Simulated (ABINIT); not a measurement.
## Beyond one shot: BaTiO3 (Pm-3m)

Aim: iterate the self-energy on BaTiO3 (Pm-3m) and follow the gap from cycle to cycle.

Calculated with ABINIT 10.8.3; LDA and many-body steps on it, plane waves.

**What was measured.**

- Gap 3.2 eV: optical gap from first-derivative diffuse reflectance spectrum; UV-vis diffuse reflectance; powder (“Influence of Rapid Heat Treatment on the Photocatalytic Activity and Stability of Barium Titanates Against a Broad Range of Pollutants”, 2024, pmc:11596716).

- Gap 3.28 eV: optical gap from first-derivative diffuse reflectance spectrum; UV-vis diffuse reflectance; powder (commercial cubic reference powder, crystallite size 31.8 nm) (“Influence of Rapid Heat Treatment on the Photocatalytic Activity and Stability of Barium Titanates Against a Broad Range of Pollutants”, 2024, pmc:11596716).

Most raw output is cut from this account.

## 1. Set-up

It takes space group Pm-3m (No. 221, cubic). Conventional cell: a = 4.006 Å, b = 4.006 Å, c = 4.006 Å, α = 90.00°, β = 90.00°, γ = 90.00°. Nearest to Ba lie 12 O at 2.83 Å. Nearest to Ti lie 6 O at 2.00 Å. Nearest to O lie 2 Ti at 2.00 Å and 4 Ba at 2.83 Å. Farther neighbours and most contacts between anions are not listed.

The cell and positions come from the Crystallography Open Database and are kept as given unless a step says otherwise. Spin-orbit coupling is left out unless a step names it.

## 2. Empty states on the mesh, 4×4×4 mesh, 148 bands

This step: ABINIT 10.8.3; DFT, LDA, plane waves, norm-conserving pseudopotentials.

The sums over transitions need many empty states on a uniform mesh; this step solves for them.

run.abi reads:

```
acell 3*1.0 Angstrom
rprim 
  4.006000000000 0.000000000000 0.000000000000
  0.000000000000 4.006000000000 0.000000000000
  0.000000000000 0.000000000000 4.006000000000
ntypat 3
znucl 56 22 8
natom 5
typat 1 2 3 3 3
xred 
  0.500000000000 0.500000000000 0.500000000000
  0.000000000000 0.000000000000 0.000000000000
  0.500000000000 0.000000000000 0.000000000000
  0.000000000000 0.500000000000 0.000000000000
  0.000000000000 0.000000000000 0.500000000000
pp_dirpath "pseudos"
pseudos "Ba.upf, Ti.upf, O.upf"
ecut 38
ngkpt 4 4 4
nshiftk 1
shiftk 0 0 0
kptopt 1
chksymbreak 0
irdden 1
istwfk *1
nband 148
prtvol 0
optdriver 6
gwr_task "HDIAGO"
paral_kgb 0
occopt 1
indata_prefix "in"
outdata_prefix "out"
tmpdata_prefix "tmp"
```

On the command line:

```sh
$ OMP_NUM_THREADS=1 mpirun -n 8 abinit run.abi > log
```

Wall time 2.7 min (8 MPI ranks of Arm Neoverse V1, shared host); peak memory 10 GiB.

This step gave:

| Item | Value |
| --- | --- |
| gap | 1.712 eV |
| k of the valence top | 0.5, 0.5, 0.5 |
| k of the conduction bottom | 0, 0, 0 |
| least direct gap | 1.848 eV |
| k points computed | 10 |
| lowest point of the top converged band, above the valence top | 74.5046 eV |

On this mesh the gap is 1.712 eV.

The density comes from a self-consistent run that is not shown.

## 3. Screening, 4×4×4 mesh, 140 bands, screening to 130.6 eV

The RPA dielectric matrix is built and inverted for each q.

This step: RPA screening on LDA, plane waves, norm-conserving pseudopotentials.

Changes to run.abi since step 2:

```diff
@@ -23,10 +23,11 @@
 chksymbreak 0
-irdden 1
 istwfk *1
-nband 148
-prtvol 0
-optdriver 6
-gwr_task "HDIAGO"
-paral_kgb 0
 occopt 1
+irdwfk 1
+optdriver 3
+nband 140
+ecuteps 4.8
+inclvkb 2
+awtr 1
+symchi 1
 indata_prefix "in"
```

It took 54 s on 8 MPI ranks; peak memory 2.2 GiB; 7.1 min of CPU time.

Numbers from this step:

| Item | Value |
| --- | --- |
| ε∞ with local fields, on this mesh, along the program's q direction | 7.125 |
| the same without local fields | 7.558 |
| plasma frequency | 29.29 eV |
| plane waves in the screening matrix | 203 |

Local fields lower ε∞ by 6 %. On a Γ-centred mesh this coarse the value itself is usually too large, while a short band sum pulls it down.

## 4. G0W0

The self-energy is evaluated for the states that the input lists, and the levels follow from it, in one-shot runs by the linearised quasiparticle equation.

This step: G0W0 on LDA, plane waves, norm-conserving pseudopotentials.

Changes to run.abi since step 3:

```diff
@@ -26,8 +26,21 @@
 irdwfk 1
-optdriver 3
+optdriver 4
 nband 140
+gwcalctyp 0
+ecutsigx 38
+symsigma 1
+nkptgw 4
+kptgw 
+  0.5000000000 0.5000000000 0.5000000000
+  0.0000000000 0.0000000000 0.0000000000
+  0.5000000000 0.0000000000 0.0000000000
+  0.5000000000 0.5000000000 0.0000000000
+bdgw 
+  18 23
+  18 23
+  19 23
+  18 22
 ecuteps 4.8
-inclvkb 2
-awtr 1
-symchi 1
+irdscr 1
+ppmodel 1
 indata_prefix "in"
```

The job ended after 17 s (8 MPI ranks; peak memory 1.8 GiB).

This step gave:

```yaml
g0w0_gap_on_the_mesh: 3.287 eV
starting_gap_on_the_mesh: 1.712 eV
k_of_the_valence_top: 0.5, 0.5, 0.5
k_of_the_conduction_bottom: 0, 0, 0
z_at_the_valence_top: 0.762
z_at_the_conduction_bottom: 0.777
least_direct_g0w0_gap_on_the_computed_points: 3.437 eV
```

The gap on the mesh goes from 1.71 eV to 3.29 eV, a correction of +1.57 eV.

## 5. evGW0, cycle 1

This step: evGW0 on LDA, plane waves, norm-conserving pseudopotentials.

Changes to run.abi since step 4:

```diff
@@ -28,16 +28,28 @@
 nband 140
-gwcalctyp 0
+gwcalctyp 10
 ecutsigx 38
 symsigma 1
-nkptgw 4
+nkptgw 10
 kptgw 
+  0.0000000000 0.0000000000 0.0000000000
+  0.2500000000 0.0000000000 0.0000000000
+  0.5000000000 0.0000000000 0.0000000000
+  0.2500000000 0.2500000000 0.0000000000
+  0.5000000000 0.2500000000 0.0000000000
+  0.5000000000 0.5000000000 0.0000000000
+  0.2500000000 0.2500000000 0.2500000000
+  0.5000000000 0.2500000000 0.2500000000
+  0.5000000000 0.5000000000 0.2500000000
   0.5000000000 0.5000000000 0.5000000000
-  0.0000000000 0.0000000000 0.0000000000
-  0.5000000000 0.0000000000 0.0000000000
-  0.5000000000 0.5000000000 0.0000000000
 bdgw 
-  18 23
-  18 23
-  19 23
-  18 22
+  12 69
+  12 69
+  12 69
+  12 69
+  12 69
+  12 69
+  12 69
+  12 69
+  12 69
+  12 69
 ecuteps 4.8
```

It took 9.4 min on 8 MPI ranks; peak memory 8.9 GiB.

Numbers from this step:

```
quasiparticle gap on the mesh                         : 3.743 eV
gap of the density functional on the mesh             : 1.712 eV
k of the valence top                                  : 0.5, 0.5, 0.5
k of the conduction bottom                            : 0, 0, 0
Z at the valence top                                  : 0.762
Z at the conduction bottom                            : 0.777
least direct quasiparticle gap on the computed points : 3.896 eV
```

Against G0W0 in ABINIT (4×4×4 mesh, 140 bands, screening to 130.6 eV, Godby-Needs plasmon pole), the gap moves by +0.456 eV. This first cycle still uses the starting levels; it takes the full correction, at all points of the mesh, and its linearised value is 3.287 eV.

## 6. evGW0, cycle 2

The corrected levels of the last cycle go back in.

Changes to run.abi since step 5:

```diff
@@ -57,2 +57,3 @@
 ppmodel 1
+irdqps 1
 indata_prefix "in"
```

Run time: 9.3 min. Hardware: 8 MPI ranks; peak memory 8.9 GiB; 75 min of CPU time.

Numbers from this step:

```yaml
quasiparticle_gap_on_the_mesh: 3.623 eV
gap_of_the_density_functional_on_the_mesh: 1.712 eV
k_of_the_valence_top: 0.5, 0.5, 0.5
k_of_the_conduction_bottom: 0, 0, 0
least_direct_quasiparticle_gap_on_the_computed_points: 3.766 eV
```

Against the cycle before, the gap moves by −0.120 eV.

## 7. evGW0, cycle 3

run.abi is that of step 6.

Elapsed: 9.4 min, on 8 MPI ranks; peak memory 8.9 GiB; 75 min of CPU time.

This step gave:

* quasiparticle gap on the mesh: 3.621 eV
* gap of the density functional on the mesh: 1.712 eV
* k of the valence top: 0.5, 0.5, 0.5
* k of the conduction bottom: 0, 0, 0
* least direct quasiparticle gap on the computed points: 3.767 eV

Against the cycle before, the gap moves by −0.002 eV.

## 8. Screening, 4×4×4 mesh, 140 bands, screening to 130.6 eV

This step: RPA screening on LDA, plane waves, norm-conserving pseudopotentials.

run.abi reads:

```
acell 3*1.0 Angstrom
rprim 
  4.006000000000 0.000000000000 0.000000000000
  0.000000000000 4.006000000000 0.000000000000
  0.000000000000 0.000000000000 4.006000000000
ntypat 3
znucl 56 22 8
natom 5
typat 1 2 3 3 3
xred 
  0.500000000000 0.500000000000 0.500000000000
  0.000000000000 0.000000000000 0.000000000000
  0.500000000000 0.000000000000 0.000000000000
  0.000000000000 0.500000000000 0.000000000000
  0.000000000000 0.000000000000 0.500000000000
pp_dirpath "pseudos"
pseudos "Ba.upf, Ti.upf, O.upf"
ecut 38
ngkpt 4 4 4
nshiftk 1
shiftk 0 0 0
kptopt 1
chksymbreak 0
istwfk *1
occopt 1
irdwfk 1
optdriver 3
nband 140
ecuteps 4.8
inclvkb 2
awtr 1
symchi 1
gwcalctyp 10
mbpt_sciss 2.041 eV
nqptdm 1
qptdm 
  0 0 0
indata_prefix "in"
outdata_prefix "out"
tmpdata_prefix "tmp"
```

Wall time 15 s (8 MPI ranks); peak memory 2 GiB.

This step gave:

| Item | Value |
| --- | --- |
| ε∞ with local fields, on this mesh, along the program's q direction | 5.395 |
| the same without local fields | 5.7 |
| plasma frequency | 29.29 eV |
| plane waves in the screening matrix | 203 |

This screening uses the functional's bands under a rigid shift, the mean opening of the cycle before.

## 9. Screening, 4×4×4 mesh, 140 bands, screening to 130.6 eV

This step: RPA screening on LDA from quasiparticle energies, plane waves, norm-conserving pseudopotentials.

Changes to run.abi since step 8:

```diff
@@ -32,7 +32,15 @@
 symchi 1
+irdqps 1
 gwcalctyp 10
-mbpt_sciss 2.041 eV
-nqptdm 1
+nqptdm 9
 qptdm 
-  0 0 0
+  0.2500000000 0.0000000000 0.0000000000
+  0.5000000000 0.0000000000 0.0000000000
+  0.2500000000 0.2500000000 0.0000000000
+  0.5000000000 0.2500000000 0.0000000000
+  0.5000000000 0.5000000000 0.0000000000
+  0.2500000000 0.2500000000 0.2500000000
+  0.5000000000 0.2500000000 0.2500000000
+  0.5000000000 0.5000000000 0.2500000000
+  0.5000000000 0.5000000000 0.5000000000
 indata_prefix "in"
```

mrgscr.stdin reads:

```
2
merged
q0_SCR
out_SCR
1
```

On the command line:

```sh
$ OMP_NUM_THREADS=1 mpirun -n 8 abinit run.abi > log; mrgscr < mrgscr.stdin
```

Wall time 40 s (8 MPI ranks); peak memory 2 GiB; 5.3 min of CPU time.

This step gave:

```
plasma frequency                    : 29.29 eV
plane waves in the screening matrix : 203
```

This screening reads the quasiparticle levels of the cycle before.

## 10. evGW, cycle 1

This step: evGW on LDA, plane waves, norm-conserving pseudopotentials.

Changes to run.abi since step 9:

```diff
@@ -26,12 +26,10 @@
 irdwfk 1
-optdriver 3
+optdriver 4
 nband 140
-ecuteps 4.8
-inclvkb 2
-awtr 1
-symchi 1
-irdqps 1
 gwcalctyp 10
-nqptdm 9
-qptdm 
+ecutsigx 38
+symsigma 1
+nkptgw 10
+kptgw 
+  0.0000000000 0.0000000000 0.0000000000
   0.2500000000 0.0000000000 0.0000000000
@@ -45,2 +43,17 @@
   0.5000000000 0.5000000000 0.5000000000
+bdgw 
+  12 69
+  12 69
+  12 69
+  12 69
+  12 69
+  12 69
+  12 69
+  12 69
+  12 69
+  12 69
+ecuteps 4.8
+irdscr 1
+ppmodel 1
+irdqps 1
 indata_prefix "in"
```

On the command line:

```sh
$ OMP_NUM_THREADS=1 mpirun -n 8 abinit run.abi > log
```

Wall time 9.3 min (8 MPI ranks); peak memory 8.9 GiB; 75 min of CPU time.

Numbers from this step:

| Property | Result |
| --- | --- |
| quasiparticle gap on the mesh | 4.208 eV |
| gap of the density functional on the mesh | 1.712 eV |
| k of the valence top | 0.5, 0.5, 0.5 |
| k of the conduction bottom | 0, 0, 0 |
| least direct quasiparticle gap on the computed points | 4.33 eV |

Against G0W0 in ABINIT (4×4×4 mesh, 140 bands, screening to 130.6 eV, Godby-Needs plasmon pole), the gap moves by +0.921 eV.

## 11. Screening, 4×4×4 mesh, 140 bands, screening to 130.6 eV

This step: RPA screening on LDA, plane waves, norm-conserving pseudopotentials.

run.abi reads:

```
acell 3*1.0 Angstrom
rprim 
  4.006000000000 0.000000000000 0.000000000000
  0.000000000000 4.006000000000 0.000000000000
  0.000000000000 0.000000000000 4.006000000000
ntypat 3
znucl 56 22 8
natom 5
typat 1 2 3 3 3
xred 
  0.500000000000 0.500000000000 0.500000000000
  0.000000000000 0.000000000000 0.000000000000
  0.500000000000 0.000000000000 0.000000000000
  0.000000000000 0.500000000000 0.000000000000
  0.000000000000 0.000000000000 0.500000000000
pp_dirpath "pseudos"
pseudos "Ba.upf, Ti.upf, O.upf"
ecut 38
ngkpt 4 4 4
nshiftk 1
shiftk 0 0 0
kptopt 1
chksymbreak 0
istwfk *1
occopt 1
irdwfk 1
optdriver 3
nband 140
ecuteps 4.8
inclvkb 2
awtr 1
symchi 1
gwcalctyp 10
mbpt_sciss 2.649 eV
nqptdm 1
qptdm 
  0 0 0
indata_prefix "in"
outdata_prefix "out"
tmpdata_prefix "tmp"
```

Elapsed: 15 s, on 8 MPI ranks; peak memory 2 GiB; 1.9 min of CPU time.

Numbers from this step:

```yaml
eps_infinity_with_local_fields_on_this_mesh_along_the_program_s_q_direction: 5.084
the_same_without_local_fields: 5.365
plasma_frequency: 29.29 eV
plane_waves_in_the_screening_matrix: 203
```

This screening uses the functional's bands under a rigid shift, the mean opening of the cycle before.

## 12. Screening, 4×4×4 mesh, 140 bands, screening to 130.6 eV

This step: RPA screening on LDA from quasiparticle energies, plane waves, norm-conserving pseudopotentials.

Changes to run.abi since step 11:

```diff
@@ -32,7 +32,15 @@
 symchi 1
+irdqps 1
 gwcalctyp 10
-mbpt_sciss 2.649 eV
-nqptdm 1
+nqptdm 9
 qptdm 
-  0 0 0
+  0.2500000000 0.0000000000 0.0000000000
+  0.5000000000 0.0000000000 0.0000000000
+  0.2500000000 0.2500000000 0.0000000000
+  0.5000000000 0.2500000000 0.0000000000
+  0.5000000000 0.5000000000 0.0000000000
+  0.2500000000 0.2500000000 0.2500000000
+  0.5000000000 0.2500000000 0.2500000000
+  0.5000000000 0.5000000000 0.2500000000
+  0.5000000000 0.5000000000 0.5000000000
 indata_prefix "in"
```

mrgscr.stdin is that of step 9.

On the command line:

```sh
$ OMP_NUM_THREADS=1 mpirun -n 8 abinit run.abi > log; mrgscr < mrgscr.stdin
```

Run time: 39 s. Hardware: 8 MPI ranks; peak memory 2 GiB.

Numbers from this step:

| Quantity | Value |
| --- | --- |
| plasma frequency | 29.29 eV |
| plane waves in the screening matrix | 203 |

This screening reads the quasiparticle levels of the cycle before.

## 13. evGW, cycle 2

This step: evGW on LDA, plane waves, norm-conserving pseudopotentials.

Changes to run.abi since step 12:

```diff
@@ -26,12 +26,10 @@
 irdwfk 1
-optdriver 3
+optdriver 4
 nband 140
-ecuteps 4.8
-inclvkb 2
-awtr 1
-symchi 1
-irdqps 1
 gwcalctyp 10
-nqptdm 9
-qptdm 
+ecutsigx 38
+symsigma 1
+nkptgw 10
+kptgw 
+  0.0000000000 0.0000000000 0.0000000000
   0.2500000000 0.0000000000 0.0000000000
@@ -45,2 +43,17 @@
   0.5000000000 0.5000000000 0.5000000000
+bdgw 
+  12 69
+  12 69
+  12 69
+  12 69
+  12 69
+  12 69
+  12 69
+  12 69
+  12 69
+  12 69
+ecuteps 4.8
+irdscr 1
+ppmodel 1
+irdqps 1
 indata_prefix "in"
```

On the command line:

```sh
$ OMP_NUM_THREADS=1 mpirun -n 8 abinit run.abi > log
```

Run time: 9.3 min. Hardware: 8 MPI ranks; peak memory 8.9 GiB.

Numbers from this step:

* quasiparticle gap on the mesh: 4.315 eV
* gap of the density functional on the mesh: 1.712 eV
* k of the valence top: 0.5, 0.5, 0.5
* k of the conduction bottom: 0, 0, 0
* least direct quasiparticle gap on the computed points: 4.434 eV

Against the cycle before, the gap moves by +0.107 eV.

## 14. Screening, 4×4×4 mesh, 140 bands, screening to 130.6 eV

This step: RPA screening on LDA, plane waves, norm-conserving pseudopotentials.

run.abi reads:

```
acell 3*1.0 Angstrom
rprim 
  4.006000000000 0.000000000000 0.000000000000
  0.000000000000 4.006000000000 0.000000000000
  0.000000000000 0.000000000000 4.006000000000
ntypat 3
znucl 56 22 8
natom 5
typat 1 2 3 3 3
xred 
  0.500000000000 0.500000000000 0.500000000000
  0.000000000000 0.000000000000 0.000000000000
  0.500000000000 0.000000000000 0.000000000000
  0.000000000000 0.500000000000 0.000000000000
  0.000000000000 0.000000000000 0.500000000000
pp_dirpath "pseudos"
pseudos "Ba.upf, Ti.upf, O.upf"
ecut 38
ngkpt 4 4 4
nshiftk 1
shiftk 0 0 0
kptopt 1
chksymbreak 0
istwfk *1
occopt 1
irdwfk 1
optdriver 3
nband 140
ecuteps 4.8
inclvkb 2
awtr 1
symchi 1
gwcalctyp 10
mbpt_sciss 2.759 eV
nqptdm 1
qptdm 
  0 0 0
indata_prefix "in"
outdata_prefix "out"
tmpdata_prefix "tmp"
```

Run time: 15 s. Hardware: 8 MPI ranks; peak memory 2 GiB.

This step gave:

```yaml
eps_infinity_with_local_fields_on_this_mesh_along_the_program_s_q_direction: 5.033
the_same_without_local_fields: 5.311
plasma_frequency: 29.29 eV
plane_waves_in_the_screening_matrix: 203
```

This screening uses the functional's bands under a rigid shift, the mean opening of the cycle before.

## 15. Screening, 4×4×4 mesh, 140 bands, screening to 130.6 eV

This step: RPA screening on LDA from quasiparticle energies, plane waves, norm-conserving pseudopotentials.

Changes to run.abi since step 14:

```diff
@@ -32,7 +32,15 @@
 symchi 1
+irdqps 1
 gwcalctyp 10
-mbpt_sciss 2.759 eV
-nqptdm 1
+nqptdm 9
 qptdm 
-  0 0 0
+  0.2500000000 0.0000000000 0.0000000000
+  0.5000000000 0.0000000000 0.0000000000
+  0.2500000000 0.2500000000 0.0000000000
+  0.5000000000 0.2500000000 0.0000000000
+  0.5000000000 0.5000000000 0.0000000000
+  0.2500000000 0.2500000000 0.2500000000
+  0.5000000000 0.2500000000 0.2500000000
+  0.5000000000 0.5000000000 0.2500000000
+  0.5000000000 0.5000000000 0.5000000000
 indata_prefix "in"
```

mrgscr.stdin is that of step 12.

On the command line:

```sh
$ OMP_NUM_THREADS=1 mpirun -n 8 abinit run.abi > log; mrgscr < mrgscr.stdin
```

Run time: 40 s. Hardware: 8 MPI ranks; peak memory 2 GiB.

Numbers from this step:

* plasma frequency: 29.29 eV
* plane waves in the screening matrix: 203

This screening reads the quasiparticle levels of the cycle before.

## 16. evGW, cycle 3

This step: evGW on LDA, plane waves, norm-conserving pseudopotentials.

Changes to run.abi since step 15:

```diff
@@ -26,12 +26,10 @@
 irdwfk 1
-optdriver 3
+optdriver 4
 nband 140
-ecuteps 4.8
-inclvkb 2
-awtr 1
-symchi 1
-irdqps 1
 gwcalctyp 10
-nqptdm 9
-qptdm 
+ecutsigx 38
+symsigma 1
+nkptgw 10
+kptgw 
+  0.0000000000 0.0000000000 0.0000000000
   0.2500000000 0.0000000000 0.0000000000
@@ -45,2 +43,17 @@
   0.5000000000 0.5000000000 0.5000000000
+bdgw 
+  12 69
+  12 69
+  12 69
+  12 69
+  12 69
+  12 69
+  12 69
+  12 69
+  12 69
+  12 69
+ecuteps 4.8
+irdscr 1
+ppmodel 1
+irdqps 1
 indata_prefix "in"
```

On the command line:

```sh
$ OMP_NUM_THREADS=1 mpirun -n 8 abinit run.abi > log
```

Elapsed: 9.4 min, on 8 MPI ranks; peak memory 8.9 GiB; 75 min of CPU time.

This step gave:

| Property | Result |
| --- | --- |
| quasiparticle gap on the mesh | 4.335 eV |
| gap of the density functional on the mesh | 1.712 eV |
| k of the valence top | 0.5, 0.5, 0.5 |
| k of the conduction bottom | 0, 0, 0 |
| least direct quasiparticle gap on the computed points | 4.454 eV |

Against the cycle before, the gap moves by +0.020 eV.

[end of part 1 of 2]

[Paths, hosts, dates, memory and timing lines, banners, echoed tables and standing remarks are left out of the program output.]

[Logs are printed without paths, hosts, clocks, repeated set-up lines and the standing remarks that a program may print on its own settings, such as how far it seeks lower states.]

[Runs of the session that timed out or met a known fault of the program may be left out.]

[Hosts, paths, dates, database ids (printed as entryN), source tags and the programs' standing remarks are cut or masked in the printed files.]

[G0W0 gaps are taken among the corrected bands and points alone; a level outside them can change the order at an edge.]

[Where the unnamed code stands beside ABINIT at settings called matched, ABINIT's density can come from a denser mesh and the files from another edition; pairs whose starting gaps differed by over 0.03 eV were left out, so agreement reads better than it is.]
